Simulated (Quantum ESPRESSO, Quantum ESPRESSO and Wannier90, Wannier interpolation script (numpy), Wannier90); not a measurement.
**Turning the moments of Fe**

Aim: see how the Hall vector of Fe follows the direction of the moments.

Calculated with Quantum ESPRESSO and Wannier90; PBE, plane waves, spinors with spin–orbit coupling; Wannier interpolation.

**What experiment says.** Anomalous Hall conductivity: 1032 S/cm (counted along the magnetisation); bulk iron, as quoted in X. Wang, D. Vanderbilt, J. R. Yates and I. Souza, arXiv:0708.0858 (2007), Table II.

The database entry behind the starting cell differs from later determinations by our own check (an axis about 0.7 % long against later determinations), so it need not match the best structure at ambient conditions.

## (1) The starting structure

Symmetry: Im-3m, No. 229, cubic system. The conventional cell has a = 2.886 Å, b = 2.886 Å, c = 2.886 Å, α = 90.00°, β = 90.00°, γ = 90.00°. Nearest to Fe lie 8 Fe at 2.50 Å.

As a file:

```cif
data_structure
_symmetry_space_group_name_H-M 'P 1'
_symmetry_Int_Tables_number 1
_cell_length_a 2.4993
_cell_length_b 2.4993
_cell_length_c 2.4993
_cell_angle_alpha 109.471
_cell_angle_beta 109.471
_cell_angle_gamma 109.471
_cell_volume 12.02
loop_
_atom_site_label
_atom_site_type_symbol
_atom_site_fract_x
_atom_site_fract_y
_atom_site_fract_z
_atom_site_occupancy
Fe1 Fe 0.00000 0.00000 0.00000 1
```

The cell is taken from the Crystallography Open Database. 

## (2) Self-consistent run, Quantum ESPRESSO

Anomalous and spin Hall currents need spin–orbit coupling here, so the states are spinors from the start. The run fixes the density and the energy scale for the windows of the Wannier step. With the coupling on, the direction of the moments lowers the symmetry and decides which components may be finite.

Starting order: parallel moments, majority spin along (0.00, 0.00, 1.00).

File scf.in:

```
&control
  calculation = 'scf', prefix = 'w', outdir = './tmp', pseudo_dir = './pseudo'
/
&system
  ibrav = 0, nat = 1, ntyp = 1
  ecutwfc = 77
  occupations = 'smearing', smearing = 'fd', degauss = 0.003675
  nbnd = 29
  noncolin = .true., lspinorb = .true.
  starting_magnetization(1) = 0.262, angle1(1) = 0.0000, angle2(1) = 0.0000
/
&electrons
  conv_thr = 1e-09, mixing_beta = 0.4, mixing_mode = 'plain', electron_maxstep = 100
/
CELL_PARAMETERS angstrom
 -1.44300000 1.44300000 1.44300000
 1.44300000 -1.44300000 1.44300000
 1.44300000 1.44300000 -1.44300000
ATOMIC_SPECIES
 Fe 1.0 Fe.upf
ATOMIC_POSITIONS crystal
 Fe 0.00000000 0.00000000 0.00000000
K_POINTS automatic
 10 10 10 0 0 0
```

Command:

```bash
OMP_NUM_THREADS=1 mpirun -n 4 pw.x -nk 4 -in scf.in > scf.out
```

What it wrote:

```text
[excerpt: banner, timings and solver notes left out]
Program PWSCF v.7.5 starts
     bravais-lattice index     =            0
     lattice parameter (alat)  =       4.7231  a.u.
     unit-cell volume          =      81.1065 (a.u.)^3
     number of atoms/cell      =            1
     number of atomic types    =            1
     number of electrons       =        16.00
     number of Kohn-Sham states=           29
[...]
Called by *egterg:
     Called by h_psi:
                                        0.00s GPU  (    1218 calls)
     General routines
     Parallel routines
=------------------------------------------------------------------------------=
   JOB DONE.
=------------------------------------------------------------------------------=
=------------------------------------------------------------------------------=
   JOB DONE.
=------------------------------------------------------------------------------=
[key lines of the parts left out:]
total magnetization       =     0.00     0.00     2.32 Bohr mag/cell
!    total energy              =    -250.64129163 Ry
the Fermi energy is    17.2707 ev
convergence has been achieved in  13 iterations
```

It took 25 s on 4 MPI ranks of Intel Xeon Platinum 8488C (Sapphire Rapids), shared host.

This step gave:

```yaml
fermi_energy: 17.27 eV
magnetization: 0, 0, 2.32 μB
absolute_magnetization: 2.5 μB
```

The run ends ferromagnetic, in the typed pattern.

## (3) Non-self-consistent run

This interface needs every point of a uniform mesh, without symmetry, and many empty states for the outer window.

File nscf.in:

```
&control
  calculation = 'nscf', prefix = 'w', outdir = './tmp', pseudo_dir = './pseudo', verbosity = 'low'
/
&system
  ibrav = 0, nat = 1, ntyp = 1
  ecutwfc = 77
  occupations = 'smearing', smearing = 'fd', degauss = 0.003675
  nbnd = 46
  noncolin = .true., lspinorb = .true.
  starting_magnetization(1) = 0.262, angle1(1) = 0.0000, angle2(1) = 0.0000
  nosym = .true., noinv = .true.
/
&electrons
  conv_thr = 1e-09, mixing_beta = 0.4, mixing_mode = 'plain', electron_maxstep = 100, diago_full_acc = .true.
/
CELL_PARAMETERS angstrom
 -1.44300000 1.44300000 1.44300000
 1.44300000 -1.44300000 1.44300000
 1.44300000 1.44300000 -1.44300000
ATOMIC_SPECIES
 Fe 1.0 Fe.upf
ATOMIC_POSITIONS crystal
 Fe 0.00000000 0.00000000 0.00000000
K_POINTS crystal
343
 0.0000000000 0.0000000000 0.0000000000 0.00291545
 0.0000000000 0.0000000000 0.1428571429 0.00291545
 0.0000000000 0.0000000000 0.2857142857 0.00291545
 ... (the rest of the uniform mesh)
```

Command:

```bash
OMP_NUM_THREADS=1 mpirun -n 4 pw.x -nk 4 -in nscf.in > nscf.out
```

What it wrote:

```text
[excerpt: banner, timings and solver notes left out]
[banner, memory and clock lines left out]
     bravais-lattice index     =            0
     lattice parameter (alat)  =       4.7231  a.u.
     unit-cell volume          =      81.1065 (a.u.)^3
     number of atoms/cell      =            1
     number of atomic types    =            1
     number of electrons       =        16.00
     number of Kohn-Sham states=           46
     kinetic-energy cutoff     =      77.0000  Ry
     charge density cutoff     =     308.0000  Ry
[...]
new r_m :   0.4125 (alat units)  1.9483 (a.u.) for type    1
     The potential is recalculated from file :
     ./tmp/w.save/charge-density
     Starting wfcs are   20 randomized atomic wfcs +   26 random wfcs
     Band Structure Calculation
     End of band structure calculation
     Number of k-points >= 100: set verbosity='high' to print the bands.
     the Fermi energy is    17.2676 ev
     (compare with:    17.2707 eV, computed in scf)
     XML data file, pseudopotentials, collected wavefunctions
                                        0.00s GPU  (    2618 calls)
                                        0.00s GPU  (    2618 calls)
```

It took 74 s on 4 MPI ranks.

## (4) Overlaps, projections and spin matrices

Overlaps between neighbouring points give spreads and the position operator; the spin matrices serve the spin current.

File pw2wan.in:

```
&inputpp
  outdir = './tmp', prefix = 'w', seedname = 'w'
  write_mmn = .true., write_amn = .true., write_spn = .true., spn_formatted = .true.
/
```

Command:

```bash
OMP_NUM_THREADS=1 mpirun -n 4 pw2wannier90.x -in pw2wan.in > pw2wannier90.out
```

What it wrote:

```text
[excerpt: banner, timings and solver notes left out]
[banner, memory and clock lines left out]
     Reading nscf_save data
     ./tmp/w.save/
     IMPORTANT: XC functional enforced from input :
     Exchange-correlation= PBE
                           (   1   4   3   4   0   0   0)
     Any further DFT definition will be discarded
     Please, verify this is what you really want
     Reading collected, re-writing distributed wavefunctions
      Spin CASE ( non-collinear )
  Wannier mode is: standalone
  -----------------
  *** Reading nnkp
  -----------------
[...]
0.000000    0.000000    0.000000  0  1  1    1.000000
    0.000000    0.000000    0.000000  1  1  1    1.000000
[... cut ...]
  AMN calculated
  ---------------
  *** Compute  M
  ---------------
  Number of local k points =      343
     341     342     343
  MMN calculated
  ------------------
  *** Compute  Spin
  ------------------
  Number of local k points =      343
     341     342     343
  SPIN calculated
  *** Orbital terms are not computed
  *** SHC terms are not computed
  ----------------
  *** Write bands
  ----------------
  *** Plot info is not printed
  *** Parity info is not printed
  ------------
  *** Stop pp
  ------------
     Internal routines:
     Internal routines:
```

The job ended after 30 s (4 MPI ranks; 2 min of CPU time).

## (5) Wannier90

The subspace is chosen for smoothness across the zone with the frozen states kept; with no localisation steps the functions are the projections of the trial orbitals on that subspace.

File w.win:

```
num_wann = 18
num_bands = 38
exclude_bands = 1-8
dis_win_max = 67.33
dis_froz_max = 20.27
dis_num_iter = 100
dis_conv_tol = 1e-7
dis_mix_ratio = 0.8
num_iter = 0
conv_tol = 1e-6
conv_window = 4
num_print_cycles = 50
guiding_centres = true
spinors = true
spn_formatted = true
write_u_matrices = true
begin projections
f=0.000000,0.000000,0.000000:s;p;d
end projections
begin unit_cell_cart
ang
 -1.44300000 1.44300000 1.44300000
 1.44300000 -1.44300000 1.44300000
 1.44300000 1.44300000 -1.44300000
end unit_cell_cart
begin atoms_frac
Fe 0.00000000 0.00000000 0.00000000
end atoms_frac
mp_grid = 7 7 7
begin kpoints
 0.0000000000 0.0000000000 0.0000000000
 0.0000000000 0.0000000000 0.1428571429
 0.0000000000 0.0000000000 0.2857142857
 ... (the rest of the uniform mesh)
end kpoints
```

Command:

```bash
OMP_NUM_THREADS=1 mpirun -n 4 wannier90.x w > wannier90.out
```

What it wrote:

```text
[excerpt: banners, tables of k-points and intermediate centres left out]
                                    SYSTEM
                                    ------
                              Lattice Vectors (Ang)
                    a_1    -1.443000   1.443000   1.443000
                    a_2     1.443000  -1.443000   1.443000
                    a_3     1.443000   1.443000  -1.443000
                   Unit Cell Volume:      12.01874  (Ang^3)
                        Reciprocal-Space Vectors (Ang^-1)
                    b_1    -0.000000   2.177126   2.177126
[...]
 All done: wannier90 exiting
```

Hardware: 4 MPI ranks.

Numbers from this step:

```
gauge-invariant spread : 10.09 Å²
diagonal spread        : 6.29e-5 Å²
off-diagonal spread    : 8.292 Å²
total spread           : 18.38 Å²
```

Interpolated by postw90 (geninterp) along a path through the zone, the model misses the run's bands near the Fermi energy by 6.7 meV r.m.s. (53 meV at most).

## (6) Sums over the zone

The Berry curvature peaks sharply where spin–orbit coupling splits states near the Fermi energy, so the sum is repeated on finer meshes, and a temperature smooths the occupation step.

A script takes Wannier90's subspace and gauge as they are, with no iterations of its own, and reads the exact spin matrices. Pairs of states closer than 0.02 eV are damped in the spin and orbital sums (the key broadening serves the optics alone). Meshes are rounded to multiples of the Wannier mesh, and the results are averaged over the point group, which imposes its zeros and equalities. Vectors are given as (σ_yz, σ_zx, σ_xy). The axis is that of the majority spin, which the programs print as a positive magnetization (up less down electrons); the magnetic moment of electrons points against their spin, so papers that count along it give the other sign.

File berry.in:

```
seed = w
model = wannier90
reduce_mesh = true
fermi_energy = 17.27073
temperature = 300
threads = 4
electrons = 8
moments = -0.000 -0.000 2.402
meshes = 49 49 49  105 105 105  154 154 154
outer_window = 8.99 67.33
frozen_window = 8.99 20.27
broadening = 0.1
plane = -0.5 -0.5 -0.0  1 0 0  0 1 0
plane_points = 61
node_window = 0.2
node_mesh = 14
```

Command:

```bash
python berry.py berry.in
```

What it wrote:

```text
Wannier interpolation of Berry-phase quantities

 bands 38, functions 18, k-points 343 (7 7 7), neighbours 12
 states in the outer window: 30 to 37; frozen: 10 to 12
 subspace: Omega_I = 10.0853 A^2 [...]; least singular value of the projections 2.43e-01; [...]; share on the trial orbitals 0.9844
 total spread 18.3772 A^2
   n      centre (A)                     spread (A^2)
   1    0.0000    0.0000    0.0000     1.6197
   2    0.0000    0.0000    0.0000     1.6708
   3    0.0000    0.0000    0.0000     1.5861
   4    0.0000    0.0000    0.0000     1.6297
   5    0.0000    0.0000    0.0000     1.5858
   6    0.0000    0.0000    0.0000     1.6297
[...]
sums are averaged over 16 operations of the point group (8 with time reversal)
 Fermi level of the model for 8 electrons at 300 K: 17.2499 eV (-21 meV from the typed one)
 model ready after 17 s

 anomalous Hall conductivity at the Fermi level (S/cm)
   mesh            T = 0: yz          zx          xy    |  T: yz          zx          xy       seconds   points summed
   49   49   49          0.0         0.0      -910.2  |         0.0         0.0      -836.1      28.3    117649
  105  105  105          0.0         0.0      -808.3  |         0.0         0.0      -794.1      22.0     98784
  154  154  154          0.0         0.0      -794.1  |         0.0         0.0      -795.1      49.2    286062
 mesh 49 49 49: spin Hall z:xy x:yz y:zx      37.1     682.0     696.8; orbital    1774.7    1720.0    1838.7; Nernst   0.000   0.000  -0.755
 mesh 105 105 105: spin Hall z:xy x:yz y:zx      23.2     643.1     655.7; orbital    1733.0    1769.2    1780.5; Nernst   0.000   0.000  -0.917
 mesh 154 154 154: spin Hall z:xy x:yz y:zx      24.2     662.2     670.9; orbital    1728.6    1764.9    1774.2; Nernst   0.000   0.000  -0.658
 largest part removed by the averaging on the shifted mesh 49 49 49 (noise of model and mesh): ahc 5, shc 189, ohc 82

 at the Fermi level, T = 300 K: states below 8.000, density of states 1.310 /eV a cell
 anomalous Nernst conductivity yz zx xy (A/(m K)):     0.000     0.000    -0.658
 plasma energies xx yy zz (eV):    6.228    6.228    6.199
 spin moment of the model (muB):    0.000    0.000    2.364
 orbital moment about the atoms (muB):   0.0000   0.0000   0.0613
 spin Hall conductivity ((hbar/e) S/cm); rows current, columns field
   x         0.0        0.0        0.0
             0.0        0.0      662.2
             0.0     -670.9        0.0
   y         0.0        0.0     -662.2
             0.0        0.0        0.0
           670.9        0.0        0.0
   z         0.0       24.2        0.0
           -24.2        0.0        0.0
             0.0        0.0        0.0
 orbital (atom-centred) Hall conductivity ((hbar/e) S/cm); rows current, columns field
   x         0.0        0.0        0.0
             0.0        0.0     1764.9
             0.0    -1774.2        0.0
   y         0.0        0.0    -1764.9
             0.0        0.0        0.0
          1774.2        0.0        0.0
   z         0.0     1728.6        0.0
         -1728.6        0.0        0.0
             0.0        0.0        0.0
[...]
curvature map on 61 x 61 points: largest |Omega| x y z (A^2)       32.6       32.6       75.9

 touching points of neighbouring bands within 0.2 eV: 33 found (3 s; the search isn't exhaustive)
    k (fractional)              lower band  E-EF (eV)  Chern number
  -0.1564   0.1564   0.1713        8       0.022 line or unresolved
   0.1564  -0.1564   0.1713        8       0.022 line or unresolved
   0.1260  -0.1260  -0.1169        8      -0.009 line or unresolved
  -0.1260   0.1260  -0.1169        8      -0.009 line or unresolved
   0.4739  -0.4739   0.2318        7       0.107 line or unresolved
  -0.1009   0.1009   0.0943        8      -0.010 line or unresolved
   0.1009  -0.1009   0.0943        8      -0.010 line or unresolved
  -0.0852   0.0852  -0.0816        8      -0.008 line or unresolved
   0.0852  -0.0852  -0.0816        8      -0.008 line or unresolved
  -0.4302   0.4302  -0.2171        7      -0.016 line or unresolved
   0.1638  -0.1638   0.1832        8       0.033 line or unresolved
  -0.1638   0.1638   0.1832        8       0.033 line or unresolved
   0.0795  -0.0795   0.0784        8      -0.007 line or unresolved
   0.1793  -0.1793   0.1618        8       0.030 line or unresolved
  -0.1793   0.1793   0.1618        8       0.030 line or unresolved
  -0.2265   0.2265   0.4532        7       0.061 line or unresolved
   0.2265  -0.2265   0.4532        7       0.061 line or unresolved
  -0.4723  -0.4723   0.4723        6      -0.019       +1
   0.0352   0.0352  -0.0352        9       0.036       -1
  -0.0784   0.0784   0.0796        8      -0.007 line or unresolved
   0.1831  -0.1831  -0.1637        8       0.033 line or unresolved
  -0.1831   0.1831  -0.1637        8       0.033 line or unresolved
   0.2122  -0.2121  -0.4208        7      -0.055 line or unresolved
  -0.2121   0.2122  -0.4208        7      -0.055 line or unresolved
   0.2142  -0.2142   0.4246        7      -0.039 line or unresolved
  -0.2142   0.2142   0.4246        7      -0.039 line or unresolved
  -0.2335   0.2335   0.4857        7       0.121 line or unresolved
   0.2335  -0.2335   0.4857        7       0.121 line or unresolved
  -0.2164   0.2164  -0.4289        7      -0.021 line or unresolved
   0.2164  -0.2164  -0.4289        7      -0.021 line or unresolved
  -0.0352  -0.0352   0.0352        9       0.036       +1
   0.4589  -0.4589  -0.2283        7       0.076 line or unresolved
  -0.4589   0.4589  -0.2283        7       0.076 line or unresolved

 done after 122 s
```

It took 2 min on 4 threads; peak memory 0.5 GiB.

Counting electrons on the dense mesh moves the Fermi energy by -21 meV from the typed one; the mesh and smearing of the self-consistent run and the miss of the model all enter. All sums of the script use the moved value.

The model follows the run's bands within 1.5 eV of the Fermi energy to 6.7 meV r.m.s. and 53 meV at worst, inside the 50 and 400 meV that were set as limits.

On the meshes from coarse to fine the Hall conductivity along the spin axis at 300 K reads -836, -794 and -795 S/cm. The last step changes it by under 1 %, so at the Fermi energy the sum has settled for this model.

On the meshes from coarse to fine the spin Hall component z:xy at 300 K reads 37, 23 and 24 (hbar/e) S/cm. The value is small, and the last step changes it by about 1.

T = 300 K, mesh [154, 154, 154]. The anomalous Hall conductivity, xy by shift of the Fermi energy, zero at the neutral filling:

| shift of the Fermi energy (eV) | anomalous Hall conductivity, xy (S/cm) |
| --- | --- |
| -1.50 | 139 |
| -1.40 | 283 |
| -1.30 | 349 |
| -1.20 | -648 |
| -1.10 | -1041 |
| -1.00 | -1650 |
| -0.90 | -267 |
| -0.80 | 460 |
| -0.65 | 192 |
| -0.55 | 219 |
| -0.45 | -38.2 |
| -0.35 | -281 |
| -0.25 | -378 |
| -0.15 | -548 |
| -0.05 | -793 |
| 0.00 | -795 |
| 0.05 | -719 |
| 0.15 | -664 |
| 0.25 | -487 |
| 0.35 | -440 |
| 0.45 | -401 |
| 0.55 | -375 |
| 0.65 | -368 |
| 0.80 | -360 |
| 0.90 | -355 |
| 1.00 | -339 |
| 1.10 | -338 |
| 1.20 | -339 |
| 1.30 | -366 |
| 1.40 | -387 |
| 1.50 | -399 |

T = 300 K, mesh [154, 154, 154]. Spin Hall conductivity, z:xy against shift of the Fermi energy, zero at the neutral filling:

shift of the Fermi energy (eV), spin Hall conductivity, z:xy ((hbar/e) S/cm) and a bar from the least value:
```
    -1.50       -208 
    -1.40       -169 #
    -1.30       -176 #
    -1.20       -174 #
    -1.10         17 ########
    -1.00        590 ############################
    -0.90        636 ##############################
    -0.80        203 ###############
    -0.65       -129 ###
    -0.55        -19 #######
    -0.45          5 ########
    -0.35        114 ###########
    -0.25        164 #############
    -0.15        159 #############
    -0.05         75 ##########
     0.00         24 ########
     0.05         20 ########
     0.15         14 ########
     0.25        -89 ####
     0.35       -115 ###
     0.45       -109 ###
     0.55       -103 ####
     0.65       -104 ####
     0.80       -100 ####
     0.90        -90 ####
     1.00        -77 #####
     1.10        -62 #####
     1.20        -47 ######
     1.30        -34 ######
     1.40        -20 #######
     1.50         -1 #######
```

## (7) The state with spin–orbit coupling, Quantum ESPRESSO

The moments are set along another axis, and the chain is run anew.

Starting order: parallel moments, majority spin along (0.58, 0.58, 0.58).

Edit scf.in of step 2 so:

```diff
@@ -9,3 +9,3 @@
   noncolin = .true., lspinorb = .true.
-  starting_magnetization(1) = 0.262, angle1(1) = 0.0000, angle2(1) = 0.0000
+  starting_magnetization(1) = 0.262, angle1(1) = 54.7356, angle2(1) = 45.0000
 /
```

Command:

```bash
OMP_NUM_THREADS=1 mpirun -n 4 pw.x -nk 4 -in scf.in > scf.out
```

What it wrote:

```text
[excerpt: banner, timings and solver notes left out]
[banner, memory and clock lines left out]
     bravais-lattice index     =            0
     lattice parameter (alat)  =       4.7231  a.u.
     unit-cell volume          =      81.1065 (a.u.)^3
     number of atoms/cell      =            1
     number of atomic types    =            1
     number of electrons       =        16.00
[...]
xc contribution           =     -35.53841338 Ry
     ewald contribution        =    -170.82628139 Ry
     total magnetization       =     1.34     1.34     1.34 Bohr mag/cell
     absolute magnetization    =     2.50 Bohr mag/cell
     convergence has been achieved in  13 iterations
     XML data file, charge density, pseudopotentials, collected wavefunctions
                                        0.00s GPU  (    1313 calls)
                                        0.00s GPU  (    1313 calls)
[key lines of the parts left out:]
!    total energy              =    -250.64129162 Ry
the Fermi energy is    17.2707 ev
```

Elapsed: 38 s, on 4 MPI ranks.

Read from the output:

```yaml
fermi_energy: 17.27 eV
magnetization: 1.34, 1.34, 1.34 μB
absolute_magnetization: 2.5 μB
```

The run ends ferromagnetic, in the typed pattern.

(Part 1 of 2 ends here.)

[Logs and program files are shortened in this print: banners, set-up blocks, solver, clock and traceback lines can be left out without a mark of their own.]

[Logs are printed without paths, hosts, clocks, repeated set-up lines and the standing remarks that a program may print on its own settings, such as how far it seeks lower states.]

[Hosts, paths, dates, database ids (printed as entryN), source tags and the programs' standing remarks are cut or masked in the printed files.]

[Where a cell is said to come from a database of computed structures, the database is the Materials Project.]

[Lattice constants of own cells that a recipe calls measured were typed without a cited source.]
